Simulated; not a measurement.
# MgO (Periclase): a band-gap study from PBE to G0W0 at the band limit, part 2 of 3

Wanted: the gap of MgO (Periclase) by functionals, hybrids and G0W0, carried to the basis limit, with what remains uncertain.

Density functionals, hybrids, G0W0, plane waves, PAW. Known limits of the many-body steps: not at the basis limit; coarse k mesh.

So far. Step 6 (PBE0): The gap stands +2.48 eV against PBE. Step 7 (DDH-PBE0): The gap stands +3.11 eV against PBE; the share of exchange is 0.312, one over an ε∞ of 3.2.

The database entry behind the starting cell differs from later determinations by our own check (about 0.1 % long), so it need not match the best structure at ambient conditions.

In doubt: masses and optical values from hybrid runs of this build are listed as unsure (step 13), which bears on the screening that GW takes from such a start.

### 8. Dielectric tensor

ε∞ sets how strongly the crystal screens. Perturbation theory gives it with local fields and without a sum over empty bands.

This step: dielectric response by perturbation theory, PBE, plane waves, PAW.

File input.yaml:

```yaml
crystal:
  lattice:
    - [0.0, 2.1085, 2.1085]
    - [2.1085, 0.0, 2.1085]
    - [2.1085, 2.1085, 0.0]
  atoms:
    - { symbol: Mg, position: [0.0, 0.0, 0.0] }
    - { symbol: O, position: [0.5, 0.5, 0.5] }
kpoints:
  mp_grid: { grid: [8, 8, 8] }
hamiltonian:
  xc: pbe
scf:
  occupations: { method: fixed }
dielectric: {}
```

The run is started by

```console
> dft run input.yaml --threads 3 --pin off --max-ram 92160MiB --backend cuda --events-out ev --progress --plain --runs-dir out --devices 1 --max-vram 13GiB  # rebuilt from the run's record
```

Numbers of over 12 decimals in the logs are rounded to 6 here.

The log of the run:

```text
GPUs: using 1 of 1 available (devices: 1).
[...]
GPU FFT provider: cuFFT
GPU libraries: cuBLAS 13.8.2, cuFFT 12.4.0, cuSOLVER 12.3.4
Crystal: 2 atoms, lattice volume = 18.748 Å³
Basis set: ecut = 420 eV, 339 PW (Γ), exchange–correlation on 40×40×40 points (8 copies of the dense FFT grid, shifted against one another)
Bands: 12, of which v1, the nominal top of the filled ones, is band 8 counted from 1 (7 counted from 0)
Symmetry: 48 space group operations
k-points: 59 of 512 (irreducible under 8 space group operations, time reversal used)
[...]
GPU buffer pool allocated for 8000 grid points (all kernels)
[...]
SCF iter   1: F=—  HF=-2494.132306 eV  |F-HF|=—  |Δ(HF+E_count)|=         —  Δρ=5.56e-4  dr2=6.37e-6  ethr=1.77e-3  ⟨swp⟩=4.0  Hψ=3840  notcnv=0  defer=32
[...]
SCF iter   6: F=-2494.132682 eV  HF=-2494.132682 eV  |F-HF|=4.27e-11  |Δ(HF+E_count)|=   1.41e-8  Δρ=1.14e-6  dr2=6.53e-11  ethr=1.00e-12  ⟨swp⟩=3.9  Hψ=3531  notcnv=0
SCF 1 converged in 6 iterations: F = -2494.132682 eV  dr2 = 6.53e-11
[...]
the response reads at least the filled bands of the reference SCF and the lowest empty band at each k-point, and that SCF's band table does not vouch for those bands. The notice of the band table in this run's record says why
[...]
DFPT response loops at Γ: preconditioner auto → none (the input reference at scf.mixing.eps_inf says where Resta's filter doesn't serve); β = 0.50; Broyden in place of MSR1
── the response to a field inside a basis, on 8×8×8 k-points: an SCF that follows is theirs, and a resumed run solves both again ──
[...]
GPU FFT provider: cuFFT
GPU libraries: cuBLAS 13.8.2, cuFFT 12.4.0, cuSOLVER 12.3.4
Bands: 9, of which v1, the nominal top of the filled ones, is band 8 counted from 1 (7 counted from 0)
k-points: 60 of 512 (irreducible under 12 space group operations)
[...]
GPU buffer pool allocated for 8000 grid points (all kernels)
GPU transforms: band sums: pruned to the plane-wave sphere, on 20×20×20
Eigensolver: Dense (60 Hₖ)
[...]
SCF 1 converged in 4 iterations: F = -2494.135634 eV  dr2 = 5.04e-9
[...]
SCF converged after 6 iterations
Free energy (F): -2494.132682 eV
[...]
Internal energy: -2494.132682 eV  (E = F + TS)
E sigma→0 (E₀):  -2494.132682 eV
Fermi energy:    8.091480 eV
[...]
--- Band table (eV; the first three rows and the last of 59) ---
  k-point 0: bands = [... 4 lower, -9.1429, 8.0915, 8.0915, 8.0915, 12.8004, 23.8927, 23.8927, 23.8927]
  k-point 1: bands = [... 4 lower, -8.9755, 7.1411, 7.9892, 7.9892, 13.7133, 22.2083, 24.2477, 24.2477]
  k-point 2: bands = [... 4 lower, -8.5419, 5.4464, 7.7544, 7.7544, 15.1632, 20.6568, 24.7386, 24.7386]
  k-point 58: bands = [... 4 lower, -7.5522, 5.1702, 5.1702, 6.3330, 19.7290, 19.7290, 20.2311, 23.5853]
--- Dielectric response (ions clamped): 3 representative field directions + reference, inside a basis on a mesh of 512 k-points (Σ response iterations 15) ---
  ε∞ (high-frequency dielectric tensor):
        3.208820    -0.000000    -0.000000
       -0.000000     3.208820     0.000000
       -0.000000     0.000000     3.208820
  Born effective charges Z* (e; rows j = field, columns β = displacement):
    site 0:
         1.98692   -0.00000   -0.00000
         0.00000    1.98692   -0.00000
         0.00000    0.00000    1.98692
    site 1:
        -1.98692    0.00000    0.00000
        -0.00000   -1.98692    0.00000
        -0.00000   -0.00000   -1.98692
  Z* charge neutrality: 7.684e-4 e pre-enforcement
  solved inside a basis spanned on kpoints, on 8×8×8 k-points, its susceptibility summed on 12×12×12: ε∞ is read to err by 7.0e-3, Z* by 1.1e-2 e (field_mesh: kpoints solves on kpoints); Z* is corrected for what the basis lacks
```

The job ended after 12 s (1 × NVIDIA H100 80GB HBM3 (shared by 6 runs) with 3 threads of AMD EPYC 7R13 (Zen 3), shared host; peak memory 0.99 GiB).

Numbers from this step:

* stated error of ε∞: 0.007

One over ε∞ averages 0.31, somewhat over the quarter of exact exchange in PBE0.

High-frequency dielectric tensor:

```
3.21 0.00 0.00
0.00 3.21 0.00
0.00 0.00 3.21
```

### 9. G0W0, 6×6×6 mesh, 19 empty bands, screening to 60 eV

G0W0 replaces the xc potential by the self-energy, built once from these orbitals. Only a window of levels is corrected, while the sums run over the empty bands that the input names.

This step: G0W0 on PBE, plane waves, PAW.

input.yaml, the sections that differ from step 8:

```yaml
kpoints:
  mp_grid: { grid: [6, 6, 6] }
gw:
  n_empty_bands: 19
  ecut_chi: 60
  qp_bands: [v2, c2]
  qp_kpoints: band_edges
  screening: { model: contour_deformation }
# crystal, hamiltonian, scf: as in step 8
# dielectric: removed
```

The log of the run:

```text
GPUs: using 1 of 1 available (devices: 1).
[...]
GPU FFT provider: cuFFT
GPU libraries: cuBLAS 13.8.2, cuFFT 12.4.0, cuSOLVER 12.3.4
Crystal: 2 atoms, lattice volume = 18.748 Å³
Basis set: ecut = 420 eV, 339 PW (Γ)
Bands: 12, of which v1, the nominal top of the filled ones, is band 8 counted from 1 (7 counted from 0)
Symmetry: 48 space group operations
[...]
k-points: 16 of 216
[...]
1    10     21.5566    -4.5360    -4.4317   -10.3646  0.8316    22.9740    22.9535  root
[...]
12     7      6.7586   -25.4740     4.8078   -19.4822  0.7908     5.5591     5.5745  root
    12     8      6.7586   -25.4740     4.8078   -19.4822  0.7908     5.5591     5.5745  root
    12     9     17.2342    -3.8722    -3.9053    -8.8663  0.8564    18.3316    18.3231  root
    12    10     18.0452    -7.2596    -4.1231   -12.9721  0.8542    19.6542    19.6346  root
[key lines of the parts left out:]
SCF converged after 6 iterations
Free energy (F): -2494.132437 eV
Fermi energy:    8.092087 eV
```

It took 9.2 s on 1 × NVIDIA H100 80GB HBM3 (shared by 6 runs) with 3 threads; peak memory 0.96 GiB; 7.9 s of CPU time.

Numbers from this step:

```
bands summed                                 : 27
RPA ε∞ on this mesh (eigenvalues)            : 3.099, 3.099, 3.099
plane waves in the screening matrix          : 15
G0W0 gap on the mesh                         : 6.801 eV
k of the valence top                         : 0, 0, 0
k of the conduction bottom                   : 0, 0, 0
starting gap on the mesh                     : 4.709 eV
least direct G0W0 gap on the computed points : 6.801 eV
```

The gap on the mesh goes from 4.71 eV to 6.80 eV, a correction of +2.09 eV. Between the two edge states, bare exchange in place of the xc potential would open the gap by 10.26 eV, and correlation takes back 8.17 eV.

### 10. G0W0, 6×6×6 mesh, 55 empty bands, screening to 120 eV

Bands and screening cutoff are moved together, since each hides the error of the other.

Edit input.yaml of step 9 so:

```diff
@@ -15,4 +15,4 @@
 gw:
-  n_empty_bands: 19
-  ecut_chi: 60
+  n_empty_bands: 55
+  ecut_chi: 120
   qp_bands: [v2, c2]
```

The log of the run:

```text
GPUs: using 1 of 1 available (devices: 1).
[...]
GPU FFT provider: cuFFT
GPU libraries: cuBLAS 13.8.2, cuFFT 12.4.0, cuSOLVER 12.3.4
Crystal: 2 atoms, lattice volume = 18.748 Å³
Basis set: ecut = 420 eV, 339 PW (Γ)
Bands: 12, of which v1, the nominal top of the filled ones, is band 8 counted from 1 (7 counted from 0)
Symmetry: 48 space group operations
[...]
k-points: 16 of 216
[...]
1    10     21.5566    -4.5360    -4.7578   -10.3646  0.8310    22.6394    22.6274  root
[...]
12     7      6.7586   -25.4740     4.5270   -19.4822  0.7862     5.2705     5.2938  root
    12     8      6.7586   -25.4740     4.5270   -19.4822  0.7862     5.2705     5.2938  root
    12     9     17.2342    -3.8722    -4.1717    -8.8663  0.8567    18.0613    18.0567  root
    12    10     18.0452    -7.2596    -4.4345   -12.9721  0.8529    19.3350    19.3232  root
[key lines of the parts left out:]
SCF converged after 6 iterations
Free energy (F): -2494.132437 eV
Fermi energy:    8.092087 eV
```

It took 8.6 s on 1 × NVIDIA H100 80GB HBM3 (shared by 6 runs) with 3 threads; peak memory 0.97 GiB.

This step gave:

```yaml
bands_summed: 63
rpa_eps_infinity_on_this_mesh_eigenvalues: 3.068, 3.068, 3.068
plane_waves_in_the_screening_matrix: 59
g0w0_gap_on_the_mesh: 7.016 eV
k_of_the_valence_top: 0, 0, 0
k_of_the_conduction_bottom: 0, 0, 0
starting_gap_on_the_mesh: 4.709 eV
least_direct_g0w0_gap_on_the_computed_points: 7.016 eV
```

Against the run with 6×6×6 mesh, 19 empty bands, screening to 60 eV, the gap moves by +0.21 eV.

### 11. G0W0, 6×6×6 mesh, 120 empty bands, screening to 200 eV

Edit input.yaml of step 10 so:

```diff
@@ -15,4 +15,4 @@
 gw:
-  n_empty_bands: 55
-  ecut_chi: 120
+  n_empty_bands: 120
+  ecut_chi: 200.0
   qp_bands: [v2, c2]
```

The log of the run:

```text
GPUs: using 1 of 1 available (devices: 1).
[...]
GPU FFT provider: cuFFT
GPU libraries: cuBLAS 13.8.2, cuFFT 12.4.0, cuSOLVER 12.3.4
Crystal: 2 atoms, lattice volume = 18.748 Å³
Basis set: ecut = 420 eV, 339 PW (Γ)
Bands: 12, of which v1, the nominal top of the filled ones, is band 8 counted from 1 (7 counted from 0)
Symmetry: 48 space group operations
[...]
k-points: 16 of 216
[...]
GPU buffer pool allocated for 8000 grid points (all kernels)
[...]
SCF iter   1: F=—  HF=-2494.132036 eV  |F-HF|=—  |Δ(HF+E_count)|=         —  Δρ=5.55e-4  dr2=6.30e-6  ethr=1.77e-3  ⟨swp⟩=4.0  Hψ=1041  notcnv=0  defer=11
[...]
SCF iter   6: F=-2494.132437 eV  HF=-2494.132437 eV  |F-HF|=6.32e-11  |Δ(HF+E_count)|=   1.10e-8  Δρ=1.20e-6  dr2=8.55e-11  ethr=1.56e-10  ⟨swp⟩=3.8  Hψ=832  notcnv=0
SCF 1 converged in 6 iterations: F = -2494.132437 eV  dr2 = 8.55e-11
[...]
G₀W₀ screening: q 1/16
[... further progress lines ...]
[...]
SCF converged after 6 iterations
Free energy (F): -2494.132437 eV
[...]
Internal energy: -2494.132437 eV  (E = F + TS)
E sigma→0 (E₀):  -2494.132437 eV
Fermi energy:    8.092087 eV
[...]
--- Band table (eV; the first three rows and the last of 16) ---
  k-point 0: bands = [... 4 lower, -9.1424, 8.0921, 8.0921, 8.0921, 12.8009, 23.8929, 23.8929, 23.8929]
  k-point 1: bands = [... 4 lower, -8.8526, 6.5895, 7.9194, 7.9194, 14.2224, 21.5566, 24.4591, 24.4591]
  k-point 2: bands = [... 4 lower, -8.2037, 4.4427, 7.5973, 7.5973, 15.7494, 20.3929, 24.6654, 24.6654]
  k-point 15: bands = [... 4 lower, -7.5676, 4.5748, 5.8768, 6.4356, 18.6455, 19.4832, 20.5487, 24.5656]
[...]
0     7      8.0921   -26.4287     4.0333   -20.9096  0.7875     6.5853     6.6062  root
     0     8      8.0921   -26.4287     4.0333   -20.9096  0.7875     6.5853     6.6062  root
     0     9     12.8009   -10.0317    -3.7195   -14.7718  0.8449    13.8271    13.8214  root
     0    10     23.8929    -3.6770    -4.9005    -9.5584  0.8360    24.8838    24.8738  root
     1     7      7.9194   -26.2498     4.0712   -20.6620  0.7869     6.3806     6.4029  root
     1     8      7.9194   -26.2498     4.0712   -20.6620  0.7869     6.3806     6.4029  root
     1     9     14.2224   -10.9048    -3.7678   -15.8041  0.8356    15.3616    15.3538  root
     1    10     21.5566    -4.5360    -4.8453   -10.3646  0.8313    22.5502    22.5399  root
     2     7      7.5973   -25.9436     4.1444   -20.2276  0.7856     6.0008     6.0258  root
     2     8      7.5973   -25.9436     4.1444   -20.2276  0.7856     6.0008     6.0258  root
     2     9     15.7494    -8.6522    -4.1285   -13.8918  0.8400    16.8690    16.8605  root
     2    10     20.3929    -8.2768    -5.0054   -14.6612  0.8106    21.7917    21.7720  root
     3     7      7.4457   -25.8105     4.1784   -20.0366  0.7850     5.8240     5.8503  root
     3     8      7.4457   -25.8105     4.1784   -20.0366  0.7850     5.8240     5.8503  root
     3     9     15.9875    -7.0104    -4.1583   -12.1526  0.8482    16.9780    16.9714  root
     3    10     20.6644   -10.6360    -5.3485   -17.6475  0.7920    22.3645    22.3273  root
     4     7      7.7089   -26.0732     4.1019   -20.4196  0.7866     6.1332     6.1572  root
     4     8      7.7089   -26.0732     4.1019   -20.4196  0.7866     6.1332     6.1572  root
     4     9     14.7021   -11.2526    -3.8252   -16.2701  0.8319    15.9034    15.8944  root
     4    10     20.8091    -3.4907    -4.6713    -9.0048  0.8427    21.6585    21.6519  root
     8     7      7.1657   -25.4050     4.1510   -19.6220  0.7858     5.5054     5.5338  root
     8     8      7.7781   -26.0993     4.1103   -20.4476  0.7861     6.2132     6.2368  root
     8     9     15.7575   -10.8129    -4.0751   -16.1584  0.8285    17.0394    17.0279  root
     8    10     20.3034    -5.3223    -4.7088   -11.0602  0.8327    21.3428    21.3325  root
     9     7      7.0484   -25.6209     4.2364   -19.7303  0.7844     5.3650     5.3943  root
     9     8      7.0484   -25.6209     4.2364   -19.7303  0.7844     5.3650     5.3943  root
     9     9     17.3557   -10.0150    -4.4537   -15.8445  0.8275    18.7470    18.7315  root
     9    10     18.1429    -3.7515    -4.3512    -8.8893  0.8539    18.9339    18.9294  root
    12     7      6.7586   -25.4740     4.2979   -19.4822  0.7832     5.0329     5.0646  root
    12     8      6.7586   -25.4740     4.2979   -19.4822  0.7832     5.0329     5.0646  root
    12     9     17.2342    -3.8722    -4.2329    -8.8663  0.8570    17.9993    17.9954  root
    12    10     18.0452    -7.2596    -4.5013   -12.9721  0.8523    19.2668    19.2563  root
```

The job ended after 9.9 s (1 × NVIDIA H100 80GB HBM3 (shared by 6 runs) with 3 threads; peak memory 1 GiB).

This step gave:

| Quantity | Value |
| --- | --- |
| bands summed | 128 |
| RPA ε∞ on this mesh (eigenvalues) | 3.058, 3.058, 3.058 |
| plane waves in the screening matrix | 113 |
| q-points in the mesh | 216 |
| G0W0 gap on the mesh | 7.215 eV |
| k of the valence top | 0, 0, 0 |
| k of the conduction bottom | 0, 0, 0 |
| starting gap on the mesh | 4.709 eV |
| Z at the valence top | 0.7875 |
| Z at the conduction bottom | 0.8449 |
| least direct G0W0 gap on the computed points | 7.215 eV |

Against the run with 6×6×6 mesh, 55 empty bands, screening to 120 eV, the gap moves by +0.20 eV.

Limits: finite bands, cutoff and mesh. v1 is the top filled band, c1 the lowest empty one. The levels before and after the correction (eV, zero at the valence-band top of each column):

```tsv
	conduction bottom	valence top
Kohn-Sham	4.71	0.00
G0W0	7.22	0.00
```

```tsv
	level	occupation	energy (eV)
Kohn-Sham	Γ v2-v1	2	0.000
Kohn-Sham	Γ c1	0	4.709
Kohn-Sham	Γ c2	0	15.801
G0W0	Γ v2-v1	2	0.000
G0W0	Γ c1	0	7.215
G0W0	Γ c2	0	18.268
```

The parts of the quasiparticle energy at the two band edges (eV; QP = start + Σx + Σc − Vxc):

```tsv
run	edge	start	Σx	Σc	Vxc	Z	QP
27 bands	valence top	8.09	-26.43	4.65	-20.91	0.80	7.23
27 bands	conduction bottom	12.80	-10.03	-3.51	-14.77	0.85	14.03
63 bands	valence top	8.09	-26.43	4.31	-20.91	0.79	6.88
63 bands	conduction bottom	12.80	-10.03	-3.64	-14.77	0.85	13.90
128 bands	valence top	8.09	-26.43	4.03	-20.91	0.79	6.61
128 bands	conduction bottom	12.80	-10.03	-3.72	-14.77	0.84	13.82
```

### 12. G0W0@PBE, 4×4×4 mesh, 55 empty bands, screening to 120 eV

Only the mesh changes. It samples the long-range screening, which converges on its own terms. Bands and cutoff differ from the step before, so it is read against an earlier run that matches them.

input.yaml, the sections that differ from step 11:

```yaml
kpoints:
  mp_grid: { grid: [4, 4, 4] }
gw:
  n_empty_bands: 55
  ecut_chi: 120
  qp_bands: [v2, c2]
  qp_kpoints: band_edges
  screening: { model: contour_deformation }
# crystal, hamiltonian, scf: as in step 11
```

The log of the run:

```text
GPUs: using 1 of 1 available (devices: 1).
[...]
GPU FFT provider: cuFFT
GPU libraries: cuBLAS 13.8.2, cuFFT 12.4.0, cuSOLVER 12.3.4
Crystal: 2 atoms, lattice volume = 18.748 Å³
Basis set: ecut = 420 eV, 339 PW (Γ)
Bands: 12, of which v1, the nominal top of the filled ones, is band 8 counted from 1 (7 counted from 0)
Symmetry: 48 space group operations
[...]
k-points: 8 of 64
[...]
1    10     20.6631    -6.0790    -4.7765   -12.0743  0.8223    21.8985    21.8818  root
[...]
6     7      6.7710   -25.5218     4.5920   -19.4784  0.7835     5.2950     5.3196  root
     6     8      6.7710   -25.5218     4.5920   -19.4784  0.7835     5.2950     5.3196  root
     6     9     17.2375    -3.8183    -4.2547    -8.8600  0.8514    18.0295    18.0246  root
     6    10     18.0472    -7.2156    -4.5145   -12.9701  0.8478    19.3002    19.2872  root
[key lines of the parts left out:]
SCF converged after 6 iterations
Free energy (F): -2494.120001 eV
Fermi energy:    8.106371 eV
```

It took 3.3 s on 1 × NVIDIA H100 80GB HBM3 (shared by 6 runs) with 3 threads; peak memory 0.96 GiB; 3.9 s of CPU time.

This step gave:

- bands summed: 63
- RPA ε∞ on this mesh (eigenvalues): 3.256, 3.256, 3.256
- plane waves in the screening matrix: 59
- G0W0 gap on the mesh: 7.001 eV
- k of the valence top: 0, 0, 0
- k of the conduction bottom: 0, 0, 0
- starting gap on the mesh: 4.701 eV
- least direct G0W0 gap on the computed points: 7.001 eV

Against the run with 6×6×6 mesh, 55 empty bands, screening to 120 eV, the gap moves by −0.016 eV.

### 13. G0W0@HSE06, 6×6×6 mesh, 55 empty bands, screening to 120 eV

The same correction from a different start measures what one shot leaves open.

This step: G0W0 on HSE06, plane waves, PAW.

Edit input.yaml of step 12 so:

```diff
@@ -9,5 +9,5 @@
 kpoints:
-  mp_grid: { grid: [4, 4, 4] }
+  mp_grid: { grid: [6, 6, 6] }
 hamiltonian:
-  xc: pbe
+  xc: hse06
 scf:
```

The log of the run:

```text
GPUs: using 1 of 1 available (devices: 1).
[...]
GPU FFT provider: cuFFT
GPU libraries: cuBLAS 13.8.2, cuFFT 12.4.0, cuSOLVER 12.3.4
Crystal: 2 atoms, lattice volume = 18.748 Å³
Basis set: ecut = 420 eV, 339 PW (Γ)
Bands: 12, of which v1, the nominal top of the filled ones, is band 8 counted from 1 (7 counted from 0)
Symmetry: 48 space group operations
[...]
k-points: 16 of 216
[...]
1     9     14.7473   -10.2895    -3.5101   -14.8628  0.8624    15.8155    15.8105  root
     1    10     22.2350    -4.3892    -4.3626    -9.5566  0.8585    23.0442    23.0397  root
[...]
12     7      5.3870   -25.4760     3.9843   -20.8456  0.8167     4.7379     4.7409  root
    12     8      5.3870   -25.4760     3.9843   -20.8456  0.8167     4.7379     4.7409  root
    12     9     17.7052    -3.7715    -3.8960    -8.3507  0.8779    18.3905    18.3883  root
    12    10     18.7323    -7.0193    -4.1083   -12.1150  0.8746    19.7244    19.7196  root
[key lines of the parts left out:]
Free energy (F): -2494.347641 eV
Fermi energy:    6.840203 eV
```

The job ended after 14 s (1 × NVIDIA H100 80GB HBM3 (shared by 6 runs) with 3 threads; peak memory 1.1 GiB).

Numbers from this step:

```yaml
bands_summed: 63
rpa_eps_infinity_on_this_mesh_eigenvalues: 2.646, 2.646, 2.646
plane_waves_in_the_screening_matrix: 59
g0w0_gap_on_the_mesh: 7.866 eV
k_of_the_valence_top: 0, 0, 0
k_of_the_conduction_bottom: 0, 0, 0
starting_gap_on_the_mesh: 6.446 eV
least_direct_g0w0_gap_on_the_computed_points: 7.866 eV
```

Against the run with 6×6×6 mesh, 55 empty bands, screening to 120 eV on PBE, the gap moves by +0.85 eV, while the start moved by +1.74 eV.

(Continued in part 3 of 3.)

[Paths, hosts, dates, memory and timing lines, banners, echoed tables and standing remarks are left out of the program output.]

[Logs are printed without paths, hosts, clocks, repeated set-up lines and the standing remarks that a program may print on its own settings, such as how far it seeks lower states.]

[Runs of the session that timed out or met a known fault of the program may be left out.]

[Cells called generated may have been cut or substituted from an entry of the Crystallography Open Database or the Materials Project.]

[Hosts, paths, dates, database ids (printed as entryN), source tags and the programs' standing remarks are cut or masked in the printed files.]
